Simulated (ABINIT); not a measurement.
# Beyond one shot: BaTiO3 (P4mm), part 4 of 5

Wanted: G0W0 and self-consistent gaps of BaTiO3 (P4mm), with the cost of the cycles.

ABINIT 10.8.3; PBE and many-body steps on it, plane waves. Known limits of the many-body steps: not at the basis limit; no spin-orbit coupling; coarse k mesh.

So far. Step 20 (QSGW, cycle 6): Against the cycle before, the gap moves by +0.086 eV.

**21. Screening, 4×4×4 mesh, 56 bands, screening to 87.1 eV**

This step: RPA screening on PBE, plane waves, norm-conserving pseudopotentials.

Input file run.abi:

```
acell 3*1.0 Angstrom
rprim 
  3.990480000000 0.000000000000 0.000000000000
  0.000000000000 3.990480000000 0.000000000000
  0.000000000000 0.000000000000 4.023030000000
ntypat 3
znucl 56 22 8
natom 5
typat 1 2 3 3 3
xred 
  0.000000000000 0.000000000000 0.000000000000
  0.500000000000 0.500000000000 0.522000000000
  0.500000000000 0.500000000000 0.979000000000
  0.500000000000 0.000000000000 0.488000000000
  0.000000000000 0.500000000000 0.488000000000
pp_dirpath "pseudos"
pseudos "Ba.upf, Ti.upf, O.upf"
ecut 38
ngkpt 4 4 4
nshiftk 1
shiftk 0 0 0
kptopt 1
chksymbreak 0
istwfk *1
occopt 1
irdwfk 1
optdriver 3
nband 56
ecuteps 3.2
inclvkb 2
awtr 1
symchi 1
gwcalctyp 28
mbpt_sciss 1.961 eV
nqptdm 1
qptdm 
  0 0 0
indata_prefix "in"
outdata_prefix "out"
tmpdata_prefix "tmp"
```

Launch:

```console
> OMP_NUM_THREADS=1 mpirun -n 4 abinit run.abi > log
```

Output:

```text
.Version 10.8.3 of ABINIT. v10.8.2 released Aug 2026.

 Symmetries : space group P4 m m (# 99); Bravais tP (primitive tetrag.)
[... echo of the input left out ...]
== DATASET  1 ==================================================================
-   mpi_nproc: 4, omp_nthreads: 1 (-1 if OMP is not activated)

--- !DatasetInfo
iteration_state: {dtset: 1, }
dimensions: {natom: 5, nkpt: 18, mband: 56, nsppol: 1, nspinor: 1, nspden: 1, mpw: 4868, }
cutoff_energies: {ecut:  38.0, pawecutdg:  -1.0, }
[...]
[... chi0 elements left out ...]
 For q-point:  0.000010 0.000020 0.000030
  dielectric constant =   4.7353
  dielectric constant without local fields =   5.0948

  Average fulfillment of the sum rule on Im[epsilon] for q-point    1 :     41.55  [%]
[... wings left out ...]
== END DATASET(S) ==============================================================
================================================================================

 -outvars: echo values of variables after computation  --------
           etotal      0.0000000000E+00
            nband          56
             nkpt          18
          spgroup          99
 [... the other variables as echoed above ...]

 Calculation completed.
```

It took 8.6 s on 4 MPI ranks of Intel Xeon 6975P-C (Granite Rapids), shared host; peak memory 0.97 GiB; 33 s of CPU time.

This step gave:

```
ε∞ with local fields, on this mesh, along the program's q direction : 4.735
the same without local fields                                       : 5.095
plasma frequency                                                    : 29.34 eV
plane waves in the screening matrix                                 : 123
```

This screening uses the functional's bands under a rigid shift, the mean opening of the cycle before.

**22. Screening, 4×4×4 mesh, 56 bands, screening to 87.1 eV**

This step: RPA screening on PBE from quasiparticle energies and orbitals, plane waves, norm-conserving pseudopotentials.

run.abi, as its differences from that of step 21:

```diff
@@ -32,7 +32,23 @@
 symchi 1
+irdqps 1
 gwcalctyp 28
-mbpt_sciss 1.961 eV
-nqptdm 1
+nqptdm 17
 qptdm 
-  0 0 0
+  0.2500000000 0.0000000000 0.0000000000
+  0.5000000000 0.0000000000 0.0000000000
+  0.2500000000 0.2500000000 0.0000000000
+  0.5000000000 0.2500000000 0.0000000000
+  0.5000000000 0.5000000000 0.0000000000
+  0.0000000000 0.0000000000 0.2500000000
+  0.2500000000 0.0000000000 0.2500000000
+  0.5000000000 0.0000000000 0.2500000000
+  0.2500000000 0.2500000000 0.2500000000
+  0.5000000000 0.2500000000 0.2500000000
+  0.5000000000 0.5000000000 0.2500000000
+  0.0000000000 0.0000000000 0.5000000000
+  0.2500000000 0.0000000000 0.5000000000
+  0.5000000000 0.0000000000 0.5000000000
+  0.2500000000 0.2500000000 0.5000000000
+  0.5000000000 0.2500000000 0.5000000000
+  0.5000000000 0.5000000000 0.5000000000
 indata_prefix "in"
```

Input file mrgscr.stdin:

```
2
merged
q0_SCR
out_SCR
1
```

Launch:

```console
> OMP_NUM_THREADS=1 mpirun -n 4 abinit run.abi > log; mrgscr < mrgscr.stdin
```

Output:

```text
.Version 10.8.3 of ABINIT. v10.8.2 released Aug 2026.

 Symmetries : space group P4 m m (# 99); Bravais tP (primitive tetrag.)
[... echo of the input left out ...]
== DATASET  1 ==================================================================
-   mpi_nproc: 4, omp_nthreads: 1 (-1 if OMP is not activated)

--- !DatasetInfo
iteration_state: {dtset: 1, }
dimensions: {natom: 5, nkpt: 18, mband: 56, nsppol: 1, nspinor: 1, nspden: 1, mpw: 4868, }
cutoff_energies: {ecut:  38.0, pawecutdg:  -1.0, }
[...]
q-point number  1        q = ( 0.250000, 0.000000, 0.000000) [r.l.u.]
--------------------------------------------------------------------------------
[... chi0 elements left out ...]
  Average fulfillment of the sum rule on Im[epsilon] for q-point    2 :     61.69  [%]

--------------------------------------------------------------------------------
  q-point number  2        q = ( 0.500000, 0.000000, 0.000000) [r.l.u.]
--------------------------------------------------------------------------------
[... chi0 elements left out ...]
  Average fulfillment of the sum rule on Im[epsilon] for q-point    3 :     52.69  [%]

 [... 15 further q-points ...]
```

Wall time 30 s (4 MPI ranks); peak memory 1.1 GiB; 2 min of CPU time.

Numbers from this step:

| Quantity | Value |
| --- | --- |
| plasma frequency | 29.34 eV |
| plane waves in the screening matrix | 123 |

This screening reads the quasiparticle levels of the cycle before.

**23. QSGW, cycle 7**

This step: QSGW on PBE, plane waves, norm-conserving pseudopotentials.

run.abi, as its differences from that of step 22:

```diff
@@ -26,12 +26,10 @@
 irdwfk 1
-optdriver 3
+optdriver 4
 nband 56
-ecuteps 3.2
-inclvkb 2
-awtr 1
-symchi 1
-irdqps 1
 gwcalctyp 28
-nqptdm 17
-qptdm 
+ecutsigx 38
+symsigma 0
+nkptgw 18
+kptgw 
+  0.0000000000 0.0000000000 0.0000000000
   0.2500000000 0.0000000000 0.0000000000
@@ -53,2 +51,26 @@
   0.5000000000 0.5000000000 0.5000000000
+bdgw 
+  12 26
+  12 26
+  12 26
+  12 26
+  12 26
+  12 26
+  12 26
+  12 26
+  12 26
+  12 26
+  12 26
+  12 26
+  12 26
+  12 26
+  12 26
+  12 26
+  12 26
+  12 26
+ecuteps 3.2
+irdscr 1
+ppmodel 1
+irdqps 1
+rhoqpmix 0.3
 indata_prefix "in"
```

Launch:

```console
> OMP_NUM_THREADS=1 mpirun -n 4 abinit run.abi > log
```

Output:

```text
.Version 10.8.3 of ABINIT. v10.8.2 released Aug 2026.

 Symmetries : space group P4 m m (# 99); Bravais tP (primitive tetrag.)
[... echo of the input left out ...]
== DATASET  1 ==================================================================
-   mpi_nproc: 4, omp_nthreads: 1 (-1 if OMP is not activated)

--- !DatasetInfo
iteration_state: {dtset: 1, }
dimensions: {natom: 5, nkpt: 18, mband: 56, nsppol: 1, nspinor: 1, nspden: 1, mpw: 4868, }
cutoff_energies: {ecut:  38.0, pawecutdg:  -1.0, }
[...]
.  kptgw no:  3; Maximum DeltaE = (  -0.050  -0.002) for band index: 13
[...]
.  kptgw no: 17; Maximum DeltaE = (   0.031  -0.003) for band index: 11
.  kptgw no: 18; Maximum DeltaE = (   0.034  -0.002) for band index: 10

== END DATASET(S) ==============================================================
================================================================================

 -outvars: echo values of variables after computation  --------
           etotal      0.0000000000E+00
            nband          56
             nkpt          18
          spgroup          99
 [... the other variables as echoed above ...]

 Calculation completed.
```

The job ended after 2.8 min (4 MPI ranks; peak memory 2.5 GiB).

This step gave:

* quasiparticle gap on the mesh: 3.543 eV
* gap of the density functional on the mesh: 1.851 eV
* k of the valence top: 0.5, 0.5, 0.5
* k of the conduction bottom: 0, 0, 0
* least direct quasiparticle gap on the computed points: 3.955 eV

Against the cycle before, the gap moves by +0.109 eV.

**24. Screening, 4×4×4 mesh, 56 bands, screening to 87.1 eV**

This step: RPA screening on PBE, plane waves, norm-conserving pseudopotentials.

Input file run.abi:

```
acell 3*1.0 Angstrom
rprim 
  3.990480000000 0.000000000000 0.000000000000
  0.000000000000 3.990480000000 0.000000000000
  0.000000000000 0.000000000000 4.023030000000
ntypat 3
znucl 56 22 8
natom 5
typat 1 2 3 3 3
xred 
  0.000000000000 0.000000000000 0.000000000000
  0.500000000000 0.500000000000 0.522000000000
  0.500000000000 0.500000000000 0.979000000000
  0.500000000000 0.000000000000 0.488000000000
  0.000000000000 0.500000000000 0.488000000000
pp_dirpath "pseudos"
pseudos "Ba.upf, Ti.upf, O.upf"
ecut 38
ngkpt 4 4 4
nshiftk 1
shiftk 0 0 0
kptopt 1
chksymbreak 0
istwfk *1
occopt 1
irdwfk 1
optdriver 3
nband 56
ecuteps 3.2
inclvkb 2
awtr 1
symchi 1
gwcalctyp 28
mbpt_sciss 2.064 eV
nqptdm 1
qptdm 
  0 0 0
indata_prefix "in"
outdata_prefix "out"
tmpdata_prefix "tmp"
```

Output:

```text
.Version 10.8.3 of ABINIT. v10.8.2 released Aug 2026.

 Symmetries : space group P4 m m (# 99); Bravais tP (primitive tetrag.)
[... echo of the input left out ...]
== DATASET  1 ==================================================================
-   mpi_nproc: 4, omp_nthreads: 1 (-1 if OMP is not activated)

--- !DatasetInfo
iteration_state: {dtset: 1, }
dimensions: {natom: 5, nkpt: 18, mband: 56, nsppol: 1, nspinor: 1, nspden: 1, mpw: 4868, }
cutoff_energies: {ecut:  38.0, pawecutdg:  -1.0, }
[...]
[... chi0 elements left out ...]
 For q-point:  0.000010 0.000020 0.000030
  dielectric constant =   4.6931
  dielectric constant without local fields =   5.0468

  Average fulfillment of the sum rule on Im[epsilon] for q-point    1 :     41.72  [%]
[... wings left out ...]
== END DATASET(S) ==============================================================
================================================================================

 -outvars: echo values of variables after computation  --------
           etotal      0.0000000000E+00
            nband          56
             nkpt          18
          spgroup          99
 [... the other variables as echoed above ...]

 Calculation completed.
```

Run time: 9 s. Hardware: 4 MPI ranks; peak memory 0.97 GiB.

This step gave:

```yaml
eps_infinity_with_local_fields_on_this_mesh_along_the_program_s_q_direction: 4.693
the_same_without_local_fields: 5.047
plasma_frequency: 29.34 eV
plane_waves_in_the_screening_matrix: 123
```

This screening uses the functional's bands under a rigid shift, the mean opening of the cycle before.

**25. Screening, 4×4×4 mesh, 56 bands, screening to 87.1 eV**

This step: RPA screening on PBE from quasiparticle energies and orbitals, plane waves, norm-conserving pseudopotentials.

run.abi, as its differences from that of step 24:

```diff
@@ -32,7 +32,23 @@
 symchi 1
+irdqps 1
 gwcalctyp 28
-mbpt_sciss 2.064 eV
-nqptdm 1
+nqptdm 17
 qptdm 
-  0 0 0
+  0.2500000000 0.0000000000 0.0000000000
+  0.5000000000 0.0000000000 0.0000000000
+  0.2500000000 0.2500000000 0.0000000000
+  0.5000000000 0.2500000000 0.0000000000
+  0.5000000000 0.5000000000 0.0000000000
+  0.0000000000 0.0000000000 0.2500000000
+  0.2500000000 0.0000000000 0.2500000000
+  0.5000000000 0.0000000000 0.2500000000
+  0.2500000000 0.2500000000 0.2500000000
+  0.5000000000 0.2500000000 0.2500000000
+  0.5000000000 0.5000000000 0.2500000000
+  0.0000000000 0.0000000000 0.5000000000
+  0.2500000000 0.0000000000 0.5000000000
+  0.5000000000 0.0000000000 0.5000000000
+  0.2500000000 0.2500000000 0.5000000000
+  0.5000000000 0.2500000000 0.5000000000
+  0.5000000000 0.5000000000 0.5000000000
 indata_prefix "in"
```

mrgscr.stdin is that of step 22.

Launch:

```console
> OMP_NUM_THREADS=1 mpirun -n 4 abinit run.abi > log; mrgscr < mrgscr.stdin
```

Output:

```text
.Version 10.8.3 of ABINIT. v10.8.2 released Aug 2026.

 Symmetries : space group P4 m m (# 99); Bravais tP (primitive tetrag.)
[... echo of the input left out ...]
== DATASET  1 ==================================================================
-   mpi_nproc: 4, omp_nthreads: 1 (-1 if OMP is not activated)

--- !DatasetInfo
iteration_state: {dtset: 1, }
dimensions: {natom: 5, nkpt: 18, mband: 56, nsppol: 1, nspinor: 1, nspden: 1, mpw: 4868, }
cutoff_energies: {ecut:  38.0, pawecutdg:  -1.0, }
[...]
q-point number  1        q = ( 0.250000, 0.000000, 0.000000) [r.l.u.]
--------------------------------------------------------------------------------
[... chi0 elements left out ...]
  Average fulfillment of the sum rule on Im[epsilon] for q-point    2 :     61.76  [%]

--------------------------------------------------------------------------------
  q-point number  2        q = ( 0.500000, 0.000000, 0.000000) [r.l.u.]
--------------------------------------------------------------------------------
[... chi0 elements left out ...]
  Average fulfillment of the sum rule on Im[epsilon] for q-point    3 :     52.74  [%]

 [... 15 further q-points ...]
```

The job ended after 29 s (4 MPI ranks; peak memory 1.1 GiB).

Numbers from this step:

```
plasma frequency                    : 29.34 eV
plane waves in the screening matrix : 123
```

This screening reads the quasiparticle levels of the cycle before.

**26. QSGW, cycle 8**

This step: QSGW on PBE, plane waves, norm-conserving pseudopotentials.

run.abi, as its differences from that of step 25:

```diff
@@ -26,12 +26,10 @@
 irdwfk 1
-optdriver 3
+optdriver 4
 nband 56
-ecuteps 3.2
-inclvkb 2
-awtr 1
-symchi 1
-irdqps 1
 gwcalctyp 28
-nqptdm 17
-qptdm 
+ecutsigx 38
+symsigma 0
+nkptgw 18
+kptgw 
+  0.0000000000 0.0000000000 0.0000000000
   0.2500000000 0.0000000000 0.0000000000
@@ -53,2 +51,26 @@
   0.5000000000 0.5000000000 0.5000000000
+bdgw 
+  12 26
+  12 26
+  12 26
+  12 26
+  12 26
+  12 26
+  12 26
+  12 26
+  12 26
+  12 26
+  12 26
+  12 26
+  12 26
+  12 26
+  12 26
+  12 26
+  12 26
+  12 26
+ecuteps 3.2
+irdscr 1
+ppmodel 1
+irdqps 1
+rhoqpmix 0.3
 indata_prefix "in"
```

Launch:

```console
> OMP_NUM_THREADS=1 mpirun -n 4 abinit run.abi > log
```

Output:

```text
.Version 10.8.3 of ABINIT. v10.8.2 released Aug 2026.

 Symmetries : space group P4 m m (# 99); Bravais tP (primitive tetrag.)
[... echo of the input left out ...]
== DATASET  1 ==================================================================
-   mpi_nproc: 4, omp_nthreads: 1 (-1 if OMP is not activated)

--- !DatasetInfo
iteration_state: {dtset: 1, }
dimensions: {natom: 5, nkpt: 18, mband: 56, nsppol: 1, nspinor: 1, nspden: 1, mpw: 4868, }
cutoff_energies: {ecut:  38.0, pawecutdg:  -1.0, }
[...]
.  kptgw no:  3; Maximum DeltaE = (  -0.023   0.000) for band index:  3
[...]
.  kptgw no: 17; Maximum DeltaE = (  -0.020  -0.000) for band index:  4
.  kptgw no: 18; Maximum DeltaE = (  -0.023  -0.003) for band index:  1

== END DATASET(S) ==============================================================
================================================================================

 -outvars: echo values of variables after computation  --------
           etotal      0.0000000000E+00
            nband          56
             nkpt          18
          spgroup          99
 [... the other variables as echoed above ...]

 Calculation completed.
```

Elapsed: 2.8 min, on 4 MPI ranks; peak memory 2.5 GiB; 11 min of CPU time.

Numbers from this step:

```
quasiparticle gap on the mesh                         : 3.577 eV
gap of the density functional on the mesh             : 1.851 eV
k of the valence top                                  : 0.5, 0.5, 0.5
k of the conduction bottom                            : 0, 0, 0
least direct quasiparticle gap on the computed points : 3.989 eV
```

Against the cycle before, the gap moves by +0.034 eV.

**27. Screening, 4×4×4 mesh, 56 bands, screening to 87.1 eV**

This step: RPA screening on PBE, plane waves, norm-conserving pseudopotentials.

Input file run.abi:

```
acell 3*1.0 Angstrom
rprim 
  3.990480000000 0.000000000000 0.000000000000
  0.000000000000 3.990480000000 0.000000000000
  0.000000000000 0.000000000000 4.023030000000
ntypat 3
znucl 56 22 8
natom 5
typat 1 2 3 3 3
xred 
  0.000000000000 0.000000000000 0.000000000000
  0.500000000000 0.500000000000 0.522000000000
  0.500000000000 0.500000000000 0.979000000000
  0.500000000000 0.000000000000 0.488000000000
  0.000000000000 0.500000000000 0.488000000000
pp_dirpath "pseudos"
pseudos "Ba.upf, Ti.upf, O.upf"
ecut 38
ngkpt 4 4 4
nshiftk 1
shiftk 0 0 0
kptopt 1
chksymbreak 0
istwfk *1
occopt 1
irdwfk 1
optdriver 3
nband 56
ecuteps 3.2
inclvkb 2
awtr 1
symchi 1
gwcalctyp 28
mbpt_sciss 2.095 eV
nqptdm 1
qptdm 
  0 0 0
indata_prefix "in"
outdata_prefix "out"
tmpdata_prefix "tmp"
```

Output:

```text
.Version 10.8.3 of ABINIT. v10.8.2 released Aug 2026.

 Symmetries : space group P4 m m (# 99); Bravais tP (primitive tetrag.)
[... echo of the input left out ...]
== DATASET  1 ==================================================================
-   mpi_nproc: 4, omp_nthreads: 1 (-1 if OMP is not activated)

--- !DatasetInfo
iteration_state: {dtset: 1, }
dimensions: {natom: 5, nkpt: 18, mband: 56, nsppol: 1, nspinor: 1, nspden: 1, mpw: 4868, }
cutoff_energies: {ecut:  38.0, pawecutdg:  -1.0, }
[...]
[... chi0 elements left out ...]
 For q-point:  0.000010 0.000020 0.000030
  dielectric constant =   4.6807
  dielectric constant without local fields =   5.0327

  Average fulfillment of the sum rule on Im[epsilon] for q-point    1 :     41.77  [%]
[... wings left out ...]
== END DATASET(S) ==============================================================
================================================================================

 -outvars: echo values of variables after computation  --------
           etotal      0.0000000000E+00
            nband          56
             nkpt          18
          spgroup          99
 [... the other variables as echoed above ...]

 Calculation completed.
```

The job ended after 8.9 s (4 MPI ranks; peak memory 0.97 GiB; 35 s of CPU time).

Numbers from this step:

```yaml
eps_infinity_with_local_fields_on_this_mesh_along_the_program_s_q_direction: 4.681
the_same_without_local_fields: 5.033
plasma_frequency: 29.34 eV
plane_waves_in_the_screening_matrix: 123
```

This screening uses the functional's bands under a rigid shift, the mean opening of the cycle before.

**28. Screening, 4×4×4 mesh, 56 bands, screening to 87.1 eV**

This step: RPA screening on PBE from quasiparticle energies and orbitals, plane waves, norm-conserving pseudopotentials.

run.abi, as its differences from that of step 27:

```diff
@@ -32,7 +32,23 @@
 symchi 1
+irdqps 1
 gwcalctyp 28
-mbpt_sciss 2.095 eV
-nqptdm 1
+nqptdm 17
 qptdm 
-  0 0 0
+  0.2500000000 0.0000000000 0.0000000000
+  0.5000000000 0.0000000000 0.0000000000
+  0.2500000000 0.2500000000 0.0000000000
+  0.5000000000 0.2500000000 0.0000000000
+  0.5000000000 0.5000000000 0.0000000000
+  0.0000000000 0.0000000000 0.2500000000
+  0.2500000000 0.0000000000 0.2500000000
+  0.5000000000 0.0000000000 0.2500000000
+  0.2500000000 0.2500000000 0.2500000000
+  0.5000000000 0.2500000000 0.2500000000
+  0.5000000000 0.5000000000 0.2500000000
+  0.0000000000 0.0000000000 0.5000000000
+  0.2500000000 0.0000000000 0.5000000000
+  0.5000000000 0.0000000000 0.5000000000
+  0.2500000000 0.2500000000 0.5000000000
+  0.5000000000 0.2500000000 0.5000000000
+  0.5000000000 0.5000000000 0.5000000000
 indata_prefix "in"
```

mrgscr.stdin is that of step 25.

Launch:

```console
> OMP_NUM_THREADS=1 mpirun -n 4 abinit run.abi > log; mrgscr < mrgscr.stdin
```

Output:

```text
.Version 10.8.3 of ABINIT. v10.8.2 released Aug 2026.

 Symmetries : space group P4 m m (# 99); Bravais tP (primitive tetrag.)
[... echo of the input left out ...]
== DATASET  1 ==================================================================
-   mpi_nproc: 4, omp_nthreads: 1 (-1 if OMP is not activated)

--- !DatasetInfo
iteration_state: {dtset: 1, }
dimensions: {natom: 5, nkpt: 18, mband: 56, nsppol: 1, nspinor: 1, nspden: 1, mpw: 4868, }
cutoff_energies: {ecut:  38.0, pawecutdg:  -1.0, }
[...]
q-point number  1        q = ( 0.250000, 0.000000, 0.000000) [r.l.u.]
--------------------------------------------------------------------------------
[... chi0 elements left out ...]
  Average fulfillment of the sum rule on Im[epsilon] for q-point    2 :     61.80  [%]

--------------------------------------------------------------------------------
  q-point number  2        q = ( 0.500000, 0.000000, 0.000000) [r.l.u.]
--------------------------------------------------------------------------------
[... chi0 elements left out ...]
  Average fulfillment of the sum rule on Im[epsilon] for q-point    3 :     52.78  [%]

 [... 15 further q-points ...]
```

The job ended after 30 s (4 MPI ranks; peak memory 1.1 GiB; 2 min of CPU time).

This step gave:

```yaml
plasma_frequency: 29.34 eV
plane_waves_in_the_screening_matrix: 123
```

This screening reads the quasiparticle levels of the cycle before.

(Part 4 of 5 ends here.)

[Paths, hosts, dates, memory and timing lines, banners, echoed tables and standing remarks are left out of the program output.]

[Logs are printed without paths, hosts, clocks, repeated set-up lines and the standing remarks that a program may print on its own settings, such as how far it seeks lower states.]

[Runs of the session that timed out or met a known fault of the program may be left out.]

[Hosts, paths, dates, database ids (printed as entryN), source tags and the programs' standing remarks are cut or masked in the printed files.]

[G0W0 gaps are taken among the corrected bands and points alone; a level outside them can change the order at an edge.]

[Where the unnamed code stands beside ABINIT at settings called matched, ABINIT's density can come from a denser mesh and the files from another edition; pairs whose starting gaps differed by over 0.03 eV were left out, so agreement reads better than it is.]
